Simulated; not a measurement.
```xyz
6
Lattice="3.450 0.000 0.000 0.000 3.450 0.000 0.000 0.000 20.370" Properties=species:S:1:pos:R:3 subject="NbSeN (model structure) sheet: optical absorption" method="DFT, PBE, plane-wave PAW, default files, scalar-relativistic, independent-particle optical response without local fields (and 2 further levels or steps)" program="unnamed code" settings_of_one_run="response mesh 14×14×1, line width 0.15 eV, cutoff 420 eV, Fermi-Dirac occupations, smearing width 0.1 eV, geometry relaxed" cost="3 runs, 83 s in all on 4 threads of Arm Neoverse V2, shared host (the runs of this entry)" notes="Values taken over the cell’s volume include its vacuum. Excitons and phonon-assisted transitions are missing, and so are local fields; PBE gaps are as a rule too small, which pulls the onset down and the polarisability up." gap_on_the_path="0.148 eV" least_direct_gap_on_the_path="0.148 eV" static_polarisability_along_x="17.5 Å" onset_0p5_absorbance_or_the_direct_gap_if_higher="0.277 eV" strongest_absorbance_peak="3.11 eV" peak_absorbance="21.9 %"
Nb    1.725    1.725    9.029
Nb    0.000    0.000   11.341
Se    0.000    0.000    7.498
Se    1.725    1.725   12.872
N     1.725    0.000   10.185
N     0.000    1.725   10.185
```

[Logs are printed without paths, hosts, clocks, repeated set-up lines and the standing remarks that a program may print on its own settings, such as how far it seeks lower states.]

[Hosts, paths, dates, database ids (printed as entryN), source tags and the programs' standing remarks are cut or masked in the printed files.]
